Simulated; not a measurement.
**Collinear magnetic orders of GdSi2Rh2**

A self-consistent run ends on one state, which hangs on the start. Several orders of GdSi2Rh2 are therefore started and their energies compared.

Program: an electronic-structure code. Level of theory: PBEsol with U = 6 eV on Gd f; plane-wave spin-polarised DFT, collinear, default PAW files, self-consistent single point. Results are calculated unless marked as measured.

In doubt: couplings from runs with rigid moments are approximate, which bears on exchange couplings and what follows from them.

## Step 1: Starting point

It takes space group I4/mmm (No. 139, tetragonal). Conventional cell: a = 4.054 Å, b = 4.054 Å, c = 10.013 Å, α = 90.00°, β = 90.00°, γ = 90.00°. Nearest to Gd lie 10 Si at 3.12 to 3.77 Å and 8 Rh at 3.22 Å. Si has 4 Rh at 2.39 Å and 1 Si at 2.47 Å and 5 Gd at 3.12 to 3.77 Å nearest. Nearest to Rh lie 4 Si at 2.39 Å and 4 Rh at 2.87 Å and 4 Gd at 3.22 Å. Farther neighbours are not listed.

## Step 2: Order 1, typed as ferro +

The first start has every moment pointing the same way.

input.yaml

```yaml
crystal:
  lattice:
    - [-2.02712119, 2.02712119, 5.00636848]
    - [2.02712119, -2.02712119, 5.00636848]
    - [2.02712119, 2.02712119, -5.00636848]
  atoms:
    - { symbol: Gd, position: [0.0, 0.0, 0.0], spin: 7.0 }
    - { symbol: Si, position: [0.62313372, 0.62313372, 0.0] }
    - { symbol: Si, position: [0.37686628, 0.37686628, 0.0] }
    - { symbol: Rh, position: [0.75, 0.25, 0.5] }
    - { symbol: Rh, position: [0.25, 0.75, 0.5] }
magnetization:
  spin_polarized: true
kpoints:
  mp_grid: { grid: [14, 14, 14] }
hamiltonian:
  xc: pbesol
  hubbard:
    sites: [{ species: Gd, l: f, u_eff: 6.0 }]
    projectors: ortho-atomic
scf:
  occupations: { method: fermi_dirac, width: 0.1 }
  lower_state_search: "off"
checkpoint:
  write: ground.run
  compress: false
  write_wavefunctions: false
  write_every: 100000
```

Started as:

```bash
dft run input.yaml --threads 4 --pin off --max-ram 8192MiB --backend cpu --events-out ev --progress --plain --runs-dir out
```

Numbers of over 12 decimals in the logs are rounded to 6 here.

Output:

```text
basis.fft_grid_basis auto: the FFT boxes are laid along the combinations [[1, 0, 1], [0, 1, 1], [0, 0, 1]] of the cell's own vectors, 4.054, 4.054 and 5.769 Å long. The dense box has 30×30×40 points. Along the cell's own vectors, as sized, it would have 40×40×40, 1.78 times as many. Of the 16 symmetry operations that the crystal satisfies within crystal.symmetry.tolerance (time reversal apart; of a slab, those that k [...]
Engine: dft, aarch64-unknown-linux-gnu
Pseudopotentials: kind: paw
Pseudopotential: Gd, paw, valence charge 18, recommended cutoff 420 eV (normal), Gd.paw
Pseudopotential: Si, paw, valence charge 4, recommended cutoff 420 eV (normal), Si.paw
Pseudopotential: Rh, paw, valence charge 17, recommended cutoff 420 eV (normal), Rh.paw
Functional definition: PBEsol
  exchange = pbesol_x
  correlation = pbesol_c
Crystal: 5 atoms, lattice volume = 82.289 Å³
Basis set: ecut = 420 eV, 1629 PW (Γ), FFT grids on a1+a3, a2+a3, a3
Bands: 41, of which v1, the nominal top of the filled ones, is band 30 counted from 1 (29 counted from 0)
Symmetry: 16 space group operations
Space group: I4/mmm (ITA 139), of the structure as read, at distance tolerance 4.3e-5 Å
Magnetic group: BNS 139.531 (UNI 1191), of the structure as read, at distance tolerance 4.3e-5 Å
k-points: 244 of 2744
Non-local potential: Gd, projectors of the file, l = 0: 3, l = 1: 2, l = 2: 2, l = 3: 3
Non-local potential: Si, projectors of the file, l = 0: 2, l = 1: 2, l = 2: 2
Non-local potential: Rh, projectors of the file, l = 0: 3, l = 1: 2, l = 2: 2, l = 3: 1
PAW form: soft (Blöchl's): semilocal exchange-correlation on the pseudo side does not see the compensation charge
PAW frozen core: Gd, regenerated for the run's functional, and the local potential with it (the file was generated under x = pbe(κ = 0.804, μ = 0.219515), c = pbe(β = 0.066725))
PAW frozen core: Si, regenerated for the run's functional, and the local potential with it (the file was generated under x = pbe(κ = 0.804, μ = 0.219515), c = pbe(β = 0.066725))
PAW frozen core: Rh, regenerated for the run's functional, and the local potential with it (the file was generated under x = pbe(κ = 0.804, μ = 0.219515), c = pbe(β = 0.066725))
PAW one-centre angular grid: Gd, 590 points (default); XC on 64 Gauss nodes
PAW one-centre angular grid: Si, 110 points (default); XC on 64 Gauss nodes
PAW one-centre angular grid: Rh, 590 points (default); XC on 64 Gauss nodes
Initial density: superposition of atomic densities (chi_scale 0.1, normalization cell, long waves kept (reshape's long-wave potential 0.00 eV rms))
Starting moments: Σ|m| = 7 μB on 1 of 5 sites
Initial wavefunctions: pseudopotential atomic-orbital guess
Functional: x = pbesol(κ = 0.804, μ = 0.123457), c = pbesol(β = 0.046)
SCF iter   1: F=—  HF=-23157.404428 eV  |F-HF|=—  |Δ(HF+E_count)|=         —  Δρ=2.01e-1 (↑1.81e-1 ↓2.01e-1)  dr2=4.47e1  dr2_m=2.11e1  M=7.538 μB ∫|m|=7.727 μB  β_m=1.00  ethr=3.10e-3  ⟨swp⟩=6.2  Hψ=77085  notcnv=0
preconditioner: auto → Kerker (q_TF=auto, 2.588 Å⁻¹)  [metal: Δε(μ)=0.001 eV  Ē_g=9.498 eV  σ=0.100 eV  W_gap=0.00  n_scr=32 (ndim 8)  ℏωp=26.5 eV  f_vac=0.000  D(μ)=3.02/eV (n_scr^D=32)]
spin=Collinear: Kerker preconditioning applied to the charge; magnetization (m = ρ↑ − ρ↓) channel mixes plain (no charge-response kernel on spin).
SCF iter   2: F=—  HF=-23148.139298 eV  |F-HF|=—  |Δ(HF+E_count)|=    9.27e0  Δρ=3.87e-2 (↑3.00e-2 ↓3.87e-2)  dr2=4.31e0  dr2_m=1.37e-1  M=7.259 μB ∫|m|=7.413 μB  β_m=0.30  ethr=3.10e-3  ⟨swp⟩=3.1  Hψ=45678  notcnv=0  defer=148
SCF iter   3: F=—  HF=-23151.022036 eV  |F-HF|=—  |Δ(HF+E_count)|=    2.88e0  Δρ=1.74e-2 (↑1.21e-2 ↓1.74e-2)  dr2=2.23e-1  dr2_m=7.03e-2  M=7.261 μB ∫|m|=7.362 μB  β_m=0.30  ethr=3.10e-3  ⟨swp⟩=2.1  Hψ=38229  notcnv=0  defer=291
SCF iter   4: F=—  HF=-23152.684235 eV  |F-HF|=—  |Δ(HF+E_count)|=    1.66e0  Δρ=1.00e-2 (↑7.60e-3 ↓1.00e-2)  dr2=6.99e-2  dr2_m=3.51e-2  M=7.254 μB ∫|m|=7.340 μB  β_m=0.30  ethr=3.72e-4  ⟨swp⟩=2.1  Hψ=34860  notcnv=0  defer=308
SCF iter   5: F=—  HF=-23153.424166 eV  |F-HF|=—  |Δ(HF+E_count)|=   7.40e-1  Δρ=5.82e-3 (↑5.82e-3 ↓5.65e-3)  dr2=6.05e-3  dr2_m=2.27e-2  M=7.246 μB ∫|m|=7.327 μB  β_m=0.30  ethr=1.17e-4  ⟨swp⟩=2.1  Hψ=39104  notcnv=0  defer=308
SCF iter   6: F=—  HF=-23153.761315 eV  |F-HF|=—  |Δ(HF+E_count)|=   3.37e-1  Δρ=4.50e-3 (↑4.50e-3 ↓3.21e-3)  dr2=1.26e-3  dr2_m=1.09e-2  M=7.241 μB ∫|m|=7.317 μB  β_m=0.30  ethr=1.01e-5  ⟨swp⟩=2.0  Hψ=37307  notcnv=0  defer=308
Mixer restart at iter 6: flushing history
spin-set hold released at iteration 6 (site moments contracting): the magnetisation degrees of freedom join the quasi-Newton model from the next iteration; the mixer history was flushed
SCF iter   7: F=—  HF=-23153.927793 eV  |F-HF|=—  |Δ(HF+E_count)|=   1.66e-1  Δρ=3.07e-3 (↑3.07e-3 ↓2.01e-3)  dr2=8.70e-4  dr2_m=4.68e-3  M=7.235 μB ∫|m|=7.308 μB  β_m=0.65  ethr=2.10e-6  ⟨swp⟩=2.0  Hψ=34687  notcnv=0  defer=310
SCF iter   8: F=—  HF=-23154.092252 eV  |F-HF|=—  |Δ(HF+E_count)|=   1.64e-1  Δρ=6.54e-4 (↑6.54e-4 ↓3.91e-4)  dr2=3.64e-4  dr2_m=1.65e-4  M=7.221 μB ∫|m|=7.285 μB  β_m=0.66  ethr=1.45e-6  ⟨swp⟩=2.8  Hψ=39108  notcnv=0  defer=310
SCF iter   9: F=—  HF=-23154.092221 eV  |F-HF|=—  |Δ(HF+E_count)|=   3.13e-5  Δρ=2.31e-4 (↑1.64e-4 ↓2.31e-4)  dr2=1.05e-4  dr2_m=1.48e-5  M=7.220 μB ∫|m|=7.284 μB  β_m=0.66  ethr=6.07e-7  ⟨swp⟩=2.0  Hψ=32569  notcnv=0  defer=310
SCF iter  10: F=—  HF=-23154.092218 eV  |F-HF|=—  |Δ(HF+E_count)|=   2.86e-6  Δρ=8.91e-5 (↑8.91e-5 ↓7.18e-5)  dr2=1.40e-5  dr2_m=3.49e-6  M=7.220 μB ∫|m|=7.283 μB  β_m=0.83  ethr=1.76e-7  ⟨swp⟩=2.3  Hψ=30185  notcnv=0  defer=310
SCF iter  11: F=—  HF=-23154.092218 eV  |F-HF|=—  |Δ(HF+E_count)|=   2.46e-8  Δρ=3.93e-5 (↑3.93e-5 ↓3.10e-5)  dr2=4.08e-6  dr2_m=5.11e-7  M=7.219 μB ∫|m|=7.282 μB  β_m=0.83  ethr=2.33e-8  ⟨swp⟩=2.1  Hψ=29258  notcnv=0  defer=309
SCF iter  12: F=—  HF=-23154.092218 eV  |F-HF|=—  |Δ(HF+E_count)|=   5.12e-7  Δρ=1.30e-5 (↑1.30e-5 ↓1.14e-5)  dr2=6.69e-7  dr2_m=7.24e-9  M=7.219 μB ∫|m|=7.282 μB  β_m=0.79  ethr=6.80e-9  ⟨swp⟩=2.0  Hψ=30047  notcnv=0  defer=309
iter 13 met the thresholds in force, and the SCF goes on: an eigenvalue changes by 0.59 meV, over its tolerance of 0.50 meV (output.eigenvalues, Limitations)
SCF iter  13: F=-23154.092217 eV  HF=-23154.092217 eV  |F-HF|=4.87e-8  |Δ(HF+E_count)|=   2.45e-7  Δρ=3.58e-6 (↑2.94e-6 ↓3.58e-6)  dr2=6.67e-8  dr2_m=4.77e-10  M=7.219 μB ∫|m|=7.282 μB  β_m=0.90  ethr=1.67e-10  ⟨swp⟩=1.9  Hψ=53832  notcnv=0
SCF iter  14: F=-23154.092217 eV  HF=-23154.092217 eV  |F-HF|=1.64e-9  |Δ(HF+E_count)|=   1.76e-8  Δρ=5.02e-7 (↑5.02e-7 ↓4.89e-7)  dr2=2.29e-9  dr2_m=1.10e-11  M=7.219 μB ∫|m|=7.282 μB  ethr=1.11e-10  ⟨swp⟩=1.3  Hψ=50591  notcnv=0
SCF 1 converged in 14 iterations: F = -23154.092217 eV  dr2 = 2.29e-9
  greatest PAW one-centre occupation: 1.000 electrons in one spin orbital (limit 2), on the Rh atom at site 4 (counted from 0), in its partial waves of l = 0
SCF converged after 14 iterations
an eigenvalue changed by more than its tolerance at an iteration that met the thresholds in force, so the SCF went on 1 time: the last check found none over its tolerance
Magnetization: 7.2193 μB (33.6097 up, 26.3903 down)
Absolute magnetization: 7.2816 μB (∫|ρ↑−ρ↓|, with the PAW one-centre terms)
Spin contamination: 0.0555 ħ² per cell (⟨S²⟩ above its minimum at these occupations)
Per-site moments (μB) at R_I (Å): [(7.088070, 1.287271), (-0.00527858, 0.986800), (-0.00527858, 0.986800), (0.00195628, 0.986800), (0.00195628, 0.986800)]
Free energy (F): -23154.092217 eV
Harris-Foulkes:  -23154.092217 eV  (|F-HF|=1.64e-9)
Internal energy: -23154.019601 eV  (E = F + TS)
E sigma→0 (E₀):  -23154.055909 eV
Entropy (-TS):   -0.072617 eV (-14.523 meV/atom)
Fermi energy:    16.008198 eV
--- Per-component energies (eV) ---
  E_band       = -299.349652
  E_kinetic    = 1643.467999
  E_local      = -6488.545255  (includes V_loc(G=0)·N_el)
  E_nonlocal   = 1049.396456
  E_hartree    = 2540.110309
  E_xc         = -788.859190
  E_vxc        = -910.672357  (∫ρ·V_xc dr)
  E_hubbard    = 0.104390  (on-site DFT+U / exact-exchange correction)
  E_vhub       = -20.854134  (the Hubbard potential's part of the band-sum identity)
  E_paw        = -14390.709118  (= ΣΔE_a)
  E_vpaw       = -652.364976  (= ΣTr[D̂ρ^β])
  E_aug_tail   = 0.001728  (compensation charges beyond the density's cutoff)
  E_ewald      = -6720.263611
  E_core_change = 1.276692  (= ΣΔE_core)
  E_smearing   = -0.072617  (= −TS)
  E_closure    = 0.000000  (closes the sum)
  Σ components = -23154.092217   (vs F -23154.092217, Δ=0.00e0)
Occupation matrices written to <dir>
```

It took 47 s on 4 threads of Arm Neoverse V1, shared host; peak memory 1.5 GiB; 3.1 min of CPU time.

Reading the cycles: dr2 is the Hartree energy of the density residual (eV), the measure of convergence; HF is the Harris–Foulkes estimate of the energy, which meets the free energy F at convergence.

Site moment by atom:

```csv
atom,site moment (μB)
Gd1,7.09
Si2,-0.01
Si3,-0.01
Rh4,0.00
Rh5,0.00
```

The run ends ferromagnetic, with moments up to 7.09 μB.

## Step 3: Start 2: antiferro q=(0,0,1/2) +−

Wavevectors q are in fractions of the reciprocal vectors of the first cell as typed.

Opposed moments come next; the k mesh has the same density, so that energies compare.

This order needs a doubled cell of 10 atoms.

input.yaml, the sections that differ from step 2:

```yaml
crystal:
  lattice:
    - [-2.02712119, 2.02712119, 5.00636848]
    - [2.02712119, -2.02712119, 5.00636848]
    - [4.05424238, 4.05424238, -10.01273696]
  atoms:
    - { symbol: Gd, position: [0.0, 0.0, 0.0], spin: 7.0 }
    - { symbol: Gd, position: [0.0, 0.0, 0.5], spin: -7.0 }
    - { symbol: Si, position: [0.62313372, 0.62313372, 0.0] }
    - { symbol: Si, position: [0.62313372, 0.62313372, 0.5] }
    - { symbol: Si, position: [0.37686628, 0.37686628, 0.0] }
    - { symbol: Si, position: [0.37686628, 0.37686628, 0.5] }
    - { symbol: Rh, position: [0.75, 0.25, 0.25] }
    - { symbol: Rh, position: [0.75, 0.25, 0.75] }
    - { symbol: Rh, position: [0.25, 0.75, 0.25] }
    - { symbol: Rh, position: [0.25, 0.75, 0.75] }
kpoints:
  mp_grid: { grid: [14, 14, 7] }
# magnetization, hamiltonian, scf, checkpoint: as in step 2
```

Output:

```text
[...]
Crystal: 10 atoms, lattice volume = 164.578 Å³
Basis set: ecut = 420 eV, 3243 PW (Γ), FFT grids on a1+a2+a3, a2, −a1+a2
Bands: 81, of which v1, the nominal top of the filled ones, is band 60 counted from 1 (59 counted from 0)
Symmetry: 8 space group operations
[...]
k-points: 228 of 1372
[...]
Starting moments: Σ|m| = 14 μB on 2 of 10 sites
Starting magnetic order: antiferromagnet; a translation exchanges its spin sublattices: spin-degenerate at every k-point
[...]
SCF iter   1: F=—  HF=-46314.991789 eV  |F-HF|=—  |Δ(HF+E_count)|=         —  Δρ=1.91e-1 (↑1.91e-1 ↓1.91e-1)  dr2=8.98e1  dr2_m=4.22e1  M=0.000 μB ∫|m|=15.664 μB  β_m=1.00  ethr=3.10e-3  ⟨swp⟩=6.2  Hψ=72183  notcnv=0  defer=59
[...]
SCF iter  14: F=-46308.195228 eV  HF=-46308.195228 eV  |F-HF|=4.28e-9  |Δ(HF+E_count)|=   3.46e-8  Δρ=5.39e-7 (↑5.39e-7 ↓5.39e-7)  dr2=5.73e-9  dr2_m=3.43e-11  M=0.000 μB ∫|m|=14.684 μB  ethr=8.33e-11  ⟨swp⟩=2.9  Hψ=33321  notcnv=0
SCF 1 converged in 14 iterations: F = -46308.195228 eV  dr2 = 5.73e-9
[...]
SCF converged after 14 iterations
Magnetization: 0.0000 μB (60.0000 up, 60.0000 down)
Absolute magnetization: 14.6835 μB (∫|ρ↑−ρ↓|, with the PAW one-centre terms)
[...]
Per-site moments (μB) at R_I (Å): [(7.101822, 1.287271), (-7.101822, 1.287271), (-0.000409826, 0.986800), (0.000409826, 0.986800), (-0.000409826, 0.986800), (0.000409826, 0.986800), (-4.747307656833298e-16, 0.986800), (4.0605944222159426e-16, 0.986800), (4.675551062183303e-16, 0.986800), (-3.793435002870465e-16, 0.986800)]
Free energy (F): -46308.195228 eV
[...]
Internal energy: -46308.053677 eV  (E = F + TS)
E sigma→0 (E₀):  -46308.124453 eV
Entropy (-TS):   -0.141551 eV (-14.155 meV/atom)
Fermi energy:    16.008271 eV
[...]
Occupation matrices written to <dir>
```

Run time: 96 s. Hardware: 4 threads; peak memory 4.2 GiB; 6.3 min of CPU time.

Site moment by atom:

```csv
atom,site moment (μB)
Gd1,7.10
Gd2,-7.10
Si3,0.00
Si4,0.00
Si5,0.00
Si6,0.00
Rh7,0.00
Rh8,0.00
Rh9,0.00
Rh10,0.00
```

The run ends antiferromagnetic, with moments up to 7.10 μB, 1.08 meV an atom below the first run in free energy.

## Step 4: Start 3: antiferro q=(0,1/2,0) +−

A self-consistent run from these starting moments shows which magnetic state they lead to.

This order needs a doubled cell of 10 atoms.

This run holds the same structure in another cell (b 5.769 → 11.538 Å, c 11.538 → 5.769 Å).

input.yaml, the sections that differ from step 3:

```yaml
crystal:
  lattice:
    - [-2.02712119, 2.02712119, 5.00636848]
    - [4.05424238, -4.05424238, 10.01273696]
    - [2.02712119, 2.02712119, -5.00636848]
  atoms:
    - { symbol: Gd, position: [0.0, 0.0, 0.0], spin: 7.0 }
    - { symbol: Gd, position: [0.0, 0.5, 0.0], spin: -7.0 }
    - { symbol: Si, position: [0.62313372, 0.31156686, 0.0] }
    - { symbol: Si, position: [0.62313372, 0.81156686, 0.0] }
    - { symbol: Si, position: [0.37686628, 0.18843314, 0.0] }
    - { symbol: Si, position: [0.37686628, 0.68843314, 0.0] }
    - { symbol: Rh, position: [0.75, 0.125, 0.5] }
    - { symbol: Rh, position: [0.75, 0.625, 0.5] }
    - { symbol: Rh, position: [0.25, 0.375, 0.5] }
    - { symbol: Rh, position: [0.25, 0.875, 0.5] }
kpoints:
  mp_grid: { grid: [14, 7, 14] }
# magnetization, hamiltonian, scf, checkpoint: as in step 3
```

Output:

```text
[...]
Crystal: 10 atoms, lattice volume = 164.578 Å³
Basis set: ecut = 420 eV, 3227 PW (Γ), FFT grids on a1+a3, a2+2a3, a3
Bands: 81, of which v1, the nominal top of the filled ones, is band 60 counted from 1 (59 counted from 0)
Symmetry: 4 space group operations
[...]
k-points: 372 of 1372
[...]
Starting moments: Σ|m| = 14 μB on 2 of 10 sites
[...]
Free energy (F): -46308.183778 eV
[...]
Internal energy: -46308.034016 eV  (E = F + TS)
E sigma→0 (E₀):  -46308.108897 eV
Entropy (-TS):   -0.149762 eV (-14.976 meV/atom)
Fermi energy:    16.001931 eV
[...]
Occupation matrices written to <dir>
[key lines of the parts left out:]
SCF converged after 14 iterations
Magnetization: 0.0000 μB (60.0000 up, 60.0000 down)
```

It took 2.5 min on 4 threads; peak memory 6.4 GiB; 9.8 min of CPU time.

Site moment by atom:

```csv
atom,site moment (μB)
Gd1,7.08
Gd2,-7.08
Si3,0.00
Si4,0.00
Si5,0.00
Si6,0.00
Rh7,-0.01
Rh8,0.01
Rh9,0.01
Rh10,-0.01
```

The run ends antiferromagnetic, with moments up to 7.08 μB, 0.0657 meV an atom above the first run in free energy.

## Step 5: Order 4, typed as antiferro q=(1/2,1/2,1/2) +−

The density is converged from the given moments; the state reached depends on that start.

The cell is doubled to 10 atoms to hold this order.

This run holds the same structure in another cell (a 5.769 → 11.538 Å, b 11.538 → 10.013 Å, c 5.769 → 4.054 Å, α 138.9 → 90.0°, β 138.9 → 69.4°, γ 59.6 → 29.8°).

input.yaml, the sections that differ from step 4:

```yaml
crystal:
  lattice:
    - [-4.05424238, 4.05424238, 10.01273696]
    - [0.0, 0.0, 10.01273696]
    - [0.0, 4.05424238, 0.0]
  atoms:
    - { symbol: Gd, position: [0.0, 0.0, 0.0], spin: 7.0 }
    - { symbol: Gd, position: [0.5, 0.0, 0.0], spin: -7.0 }
    - { symbol: Si, position: [0.0, 0.62313372, 0.0] }
    - { symbol: Si, position: [0.5, 0.62313372, 0.0] }
    - { symbol: Si, position: [0.0, 0.37686628, 0.0] }
    - { symbol: Si, position: [0.5, 0.37686628, 0.0] }
    - { symbol: Rh, position: [0.0, 0.25, 0.5] }
    - { symbol: Rh, position: [0.5, 0.25, 0.5] }
    - { symbol: Rh, position: [0.5, 0.75, 0.5] }
    - { symbol: Rh, position: [0.0, 0.75, 0.5] }
kpoints:
  mp_grid: { grid: [7, 14, 14] }
# magnetization, hamiltonian, scf, checkpoint: as in step 4
```

Output:

```text
[...]
Crystal: 10 atoms, lattice volume = 164.578 Å³
Basis set: ecut = 420 eV, 3249 PW (Γ), FFT grids on a1−a2−a3, a2, a3
Bands: 81, of which v1, the nominal top of the filled ones, is band 60 counted from 1 (59 counted from 0)
[... 1 set-up line left out ...]
[...]
k-points: 144 of 1372
[...]
Starting moments: Σ|m| = 14 μB on 2 of 10 sites
[...]
Free energy (F): -46308.203013 eV
[...]
Internal energy: -46308.065474 eV  (E = F + TS)
E sigma→0 (E₀):  -46308.134243 eV
Entropy (-TS):   -0.137539 eV (-13.754 meV/atom)
Fermi energy:    16.003025 eV
[...]
Occupation matrices written to <dir>
[key lines of the parts left out:]
SCF converged after 14 iterations
Magnetization: 0.0000 μB (60.0000 up, 60.0000 down)
```

It took 58 s on 4 threads; peak memory 2.9 GiB; 3.8 min of CPU time.

The run ends antiferromagnetic, with moments up to 7.11 μB, 1.86 meV an atom below the first run in free energy.

## Step 6: Energies of the orders

Lowest of the starts tried; no proof of the ground state. Ranking, by row:

```csv
typed order,final state,order kept,energy over the lowest (meV an atom),energy (meV a magnetic atom),largest moment (μB),net moment (μB a cell),atoms
"antiferro q=(1/2,1/2,1/2) +-",antiferromagnetic,yes,0,0,7.11,0,10
"antiferro q=(0,0,1/2) +-",antiferromagnetic,yes,0.778,3.892,7.102,0,10
ferro +,ferromagnetic,yes,1.858,9.289,7.088,7.219,5
"antiferro q=(0,1/2,0) +-",antiferromagnetic,yes,1.923,9.617,7.083,0,10
```

## Step 7: Check by the couplings

Couplings from a run on the lowest state (rigid moments), for some of the shells:

```csv
pair,distance (Å),mean J (meV),range within the shell (meV)
Gd–Gd,4.05,-0.139,0
Gd–Gd,5.73,0.437,0
Gd–Gd,5.77,-0.402,0
Gd–Gd,8.11,0.110,0
Gd–Gd,8.13,-0.0275,0
Gd–Gd,9.07,0.0182,0
Gd–Gd,9.95,0.00505,0
Gd–Gd,10.01,0.00871,0
```

With E = −Σ J e·e over ordered pairs, summed pair by pair out to 11.48 Å, the orders cost (meV a magnetic atom):

```csv
typed order,self-consistent,from the couplings
"antiferro q=(1/2,1/2,1/2) +-",0.0,0.0
"antiferro q=(0,0,1/2) +-",3.9,2.6
ferro +,9.3,6.9
"antiferro q=(0,1/2,0) +-",9.6,6.6
```

## Step 8: What came out

```json
{
 "lowest state found": "antiferromagnetic (typed antiferro q=(1/2,1/2,1/2) +−)",
 "largest site moment in that state": "7.11 μB",
 "net moment a cell in that state": "0 μB",
 "next state": "antiferromagnetic, 3.89 meV a magnetic atom higher"
}
```

**Reading.** Of the runs that finished, the antiferromagnetic state from the start «antiferro q=(1/2,1/2,1/2) +−» lies lowest, with moments up to 7.11 μB, 3.9 meV a magnetic atom below the next, another antiferromagnetic state. The moments on Gd change by no more than 1 % between the orders, so they keep their size. The couplings rank the orders otherwise than the self-consistent runs; why was not tested. These are free energies at a smearing of 0.1 eV.

Caveats: Only free energies at a smearing of 0.1 eV are compared; with states at the Fermi level the differences shift at zero width. Only the starts of this study were tried, which is no proof of the ground state: further patterns and wavevectors are not in the ranking. The cell is a computed entry of a database, at its computed volume; whether it is the phase that this substance takes at low temperature was not checked, so the results belong to this structure alone. The program's own search for lower states was off in the run that this rests on. The 4f shell is half filled, so it carries no orbital moment to first order.

[Logs and program files are shortened in this print: banners, set-up blocks, solver, clock and traceback lines can be left out without a mark of their own.]

[Logs are printed without paths, hosts, clocks, repeated set-up lines and the standing remarks that a program may print on its own settings, such as how far it seeks lower states.]

[Hosts, paths, dates, database ids (printed as entryN), source tags and the programs' standing remarks are cut or masked in the printed files.]

[Where a cell is said to come from a database of computed structures, the database is the Materials Project.]
